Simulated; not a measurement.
# TiAl2O5 (Cmcm): the host for defect calculations

Aim: the runs on the perfect crystal TiAl2O5 (Cmcm) that a defect calculation needs first.

Method: plane-wave PAW DFT, LDA; single point of the host's primitive cell on a dense mesh, in the first sound run; inputs show where later runs differ.

Most raw output is cut from this account.

### 1. The starting structure

Symmetry: Cmcm, No. 63, orthorhombic system. Conventional cell: a = 3.574 Å, b = 9.270 Å, c = 9.542 Å, α = 90.00°, β = 90.00°, γ = 90.00°. Nearest to Ti lie 6 O at 1.82 to 2.11 Å. Nearest to Al lie 6 O at 1.82 to 2.04 Å. O has 3 Al at 1.84 to 1.98 Å and 1 Ti at 2.11 Å nearest. Nearest to O lie 2 Al at 1.82 to 1.88 Å and 1 Ti at 1.82 Å. O has 2 Ti at 1.93 Å and 2 Al at 2.04 Å nearest. Farther neighbours and most contacts between anions are not listed.

### 2. Primitive cell on a dense mesh

A dense mesh gives the host's converged energy, against which the supercell's sampling is tested.

Input file dense/input.yaml:

```yaml
crystal:
  lattice:
    - [1.7869535181, -4.6350072688, 0.0]
    - [1.7869535181, 4.6350072688, 0.0]
    - [0.0, 0.0, 9.5420263533]
  atoms:
    - { symbol: Ti, position: [0.3136406477, 0.6863593523, 0.25] }
    - { symbol: Ti, position: [0.6863593523, 0.3136406477, 0.75] }
    - { symbol: Al, position: [0.3595497833, 0.6404502167, 0.9435507099] }
    - { symbol: Al, position: [0.6404502167, 0.3595497833, 0.0564492901] }
    - { symbol: Al, position: [0.3595497833, 0.6404502167, 0.5564492901] }
    - { symbol: Al, position: [0.6404502167, 0.3595497833, 0.4435507099] }
    - { symbol: O, position: [0.1873630507, 0.8126369493, 0.0664479442] }
    - { symbol: O, position: [0.8126369493, 0.1873630507, 0.9335520558] }
    - { symbol: O, position: [0.8126369493, 0.1873630507, 0.5664479442] }
    - { symbol: O, position: [0.1873630507, 0.8126369493, 0.4335520558] }
    - { symbol: O, position: [0.4550208185, 0.5449791815, 0.1176761701] }
    - { symbol: O, position: [0.5449791815, 0.4550208185, 0.8823238299] }
    - { symbol: O, position: [0.7342883149, 0.2657116851, 0.25] }
    - { symbol: O, position: [0.2657116851, 0.7342883149, 0.75] }
    - { symbol: O, position: [0.4550208185, 0.5449791815, 0.3823238299] }
    - { symbol: O, position: [0.5449791815, 0.4550208185, 0.6176761701] }
basis:
  ecutwfc: 420
  xc_grid: 2
hamiltonian:
  xc: lda
kpoints:
  mp_grid: { grid: [8, 8, 3] }
scf:
  occupations: { method: fermi_dirac, width: 0.01 }
  max_iter: 80
```

On the command line:

```
dft run input.yaml --threads 4 --pin off --max-ram 7536MiB --backend cpu --events-out ev --progress --plain --runs-dir out
```

Run time: 3.6 s. Hardware: 4 threads of Intel Xeon Platinum 8488C (Sapphire Rapids), shared host; peak memory 0.78 GiB.

### 3. Self-consistent run

This step: plane-wave PAW DFT, LDA; single point of the defect-free supercell, a test of its k-points.

System of this step: TiAl2O5 (Cmcm). The cell holds 64 atoms: 8 Ti, 16 Al and 40 O. Cell: a = 7.148 Å, b = 9.270 Å, c = 9.542 Å, α = 90.0°, β = 90.0°, γ = 90.0°.

Input file pristine.sampling/input.yaml:

```yaml
crystal:
  lattice:
    - [7.1478140723, 0.0, 0.0]
    - [0.0, 9.2700145377, 0.0]
    - [0.0, 0.0, 9.5420263533]
  atoms:
    - { symbol: Ti, position: [0.0, 0.6863593523, 0.25] }
    - { symbol: Ti, position: [0.25, 0.1863593523, 0.25] }
    - { symbol: Ti, position: [0.0, 0.3136406477, 0.75] }
    - { symbol: Ti, position: [0.25, 0.8136406477, 0.75] }
    - { symbol: Al, position: [0.0, 0.6404502167, 0.9435507099] }
    - { symbol: Al, position: [0.25, 0.1404502167, 0.9435507099] }
    - { symbol: Al, position: [0.0, 0.3595497833, 0.0564492901] }
    - { symbol: Al, position: [0.25, 0.8595497833, 0.0564492901] }
[... 52 atom lines left out ...]
    - { symbol: O, position: [0.5, 0.5449791815, 0.3823238299] }
    - { symbol: O, position: [0.75, 0.0449791815, 0.3823238299] }
    - { symbol: O, position: [0.5, 0.4550208185, 0.6176761701] }
    - { symbol: O, position: [0.75, 0.9550208185, 0.6176761701] }
basis:
  ecutwfc: 420
  xc_grid: 2
hamiltonian:
  xc: lda
kpoints:
  mp_grid: { grid: [1, 1, 1] }
scf:
  occupations: { method: fermi_dirac, width: 0.01 }
  max_iter: 80
```

Elapsed: 2 s, on 4 threads; peak memory 0.79 GiB.

This step gave:

| Property | Result |
| --- | --- |
| energy over dense mesh | -0.004545 eV/atom |

### 4. Defect free supercell relaxed from its symmetric sites

This cell, the one that will hold the defects, is built from the relaxed host. Its coarser k-points can move the atoms a little, so it is relaxed from the symmetric sites, as the reference for the test of stability.

This step: plane-wave PAW DFT, LDA; relaxation of the defect-free supercell from its symmetric sites.

pristine.symmetric/input.yaml, as its differences from pristine.sampling/input.yaml of step 3:

```diff
@@ -80 +80,12 @@
   max_iter: 80
+output:
+  forces: true
+relax:
+  f_tol: 0.01
+  max_steps: 60
+  escape_saddle: false
+checkpoint:
+  write: "../pristine.symmetric.run"
+  compress: false
+  write_wavefunctions: false
+  write_every: 100000
```

Elapsed: 13 s, on 4 threads; peak memory 0.82 GiB.

Step by step:

```tsv
step	energy less that of the first step (eV)	largest force component (eV/Å)
1	0.0000	0.3486
2	-0.0339	0.2005
3	-0.0586	0.0707
4	-0.0331	0.1791
5	-0.0635	0.0406
6	-0.0642	0.0126
7	-0.0642	0.0058
```

Relaxation step 4 was tried and not accepted.

The run keeps the 32 symmetry operations that it works with, so distortions that break them were not tested.

The atoms that moved most (Å):

```tsv
atom	dx	dy	dz	length
O27	0.000	0.034	0.000	0.034
O59	0.000	0.034	0.000	0.034
O58	0.000	-0.034	0.000	0.034
O26	0.000	-0.034	0.000	0.034
O25	0.000	-0.034	0.000	0.034
O57	0.000	-0.034	0.000	0.034
O60	0.000	0.034	0.000	0.034
O28	0.000	0.034	0.000	0.034
```

The relaxation ends 1.0 meV an atom lower, with a largest force component of 0.0058 eV/Å.

### 5. Defect free supercell relaxed from displaced atoms

This step: plane-wave PAW DFT, LDA; relaxation of the defect-free supercell from random displacements, a test of the host's stability.

pristine.rattled/input.yaml, as its differences from pristine.symmetric/input.yaml of step 4:

```diff
@@ -84,6 +84,6 @@
   f_tol: 0.01
-  max_steps: 60
-  escape_saddle: false
+  max_steps: 120
+  random_displacement: { amplitude: 0.08, seed: 57 }
 checkpoint:
-  write: "../pristine.symmetric.run"
+  write: "../pristine.rattled.run"
   compress: false
```

Wall time 9 s (4 threads); peak memory 0.81 GiB.

Relaxation path:

```tsv
step	energy less that of the first step (eV)	largest force component (eV/Å)
1	0.0000	4.7248
2	-2.5405	2.2874
3	-4.0104	0.0752
4	-4.0149	0.0074
5	-4.0149	0.0075
```

The atoms that moved most (Å, from the sites as typed, ahead of the random displacement, the mean shift of all atoms taken out):

```tsv
atom	dx	dy	dz	length
O60	0.000	0.035	0.000	0.035
O57	0.000	-0.035	0.001	0.035
O27	0.000	0.035	-0.001	0.035
O58	0.000	-0.034	0.000	0.034
O26	0.000	-0.034	0.000	0.034
O28	0.000	0.034	0.000	0.034
O59	0.000	0.034	0.000	0.034
O25	0.000	-0.034	0.000	0.034
```

The relaxation ends 63 meV an atom lower than the displaced start, with a largest force component of 0.0075 eV/Å.

### 6. Outcome

```yaml
supercell_relaxed_in_its_symmetry_less_the_displaced_and_relaxed_one: 0.000 eV
energy_an_atom_at_the_zone_centre_alone_less_that_on_the_dense_mesh: -0.005 eV
```

Step 4: From the first step to the last the energy fell by 0.064 eV, and the largest move was 0.034 Å (O27 and 7 other atoms alike). Step 5: The energy fell by 4.015 eV from the randomly displaced start; against the sites as typed, O60 ends farthest off, by 0.03 Å, once the mean shift is taken out. The displaced cell ends within 0.01 eV of the symmetric one relaxed in its symmetry, so no lower structure shows in this supercell. All at zero temperature.

[Logs are printed without paths, hosts, clocks, repeated set-up lines and the standing remarks that a program may print on its own settings, such as how far it seeks lower states.]

[Hosts, paths, dates, database ids (printed as entryN), source tags and the programs' standing remarks are cut or masked in the printed files.]

[Runs of the host that timed out are not shown.]

[For some hosts the program warned that the k-mesh of the response run may be too coarse for force constants and the static dielectric constant; such warnings are not always shown.]
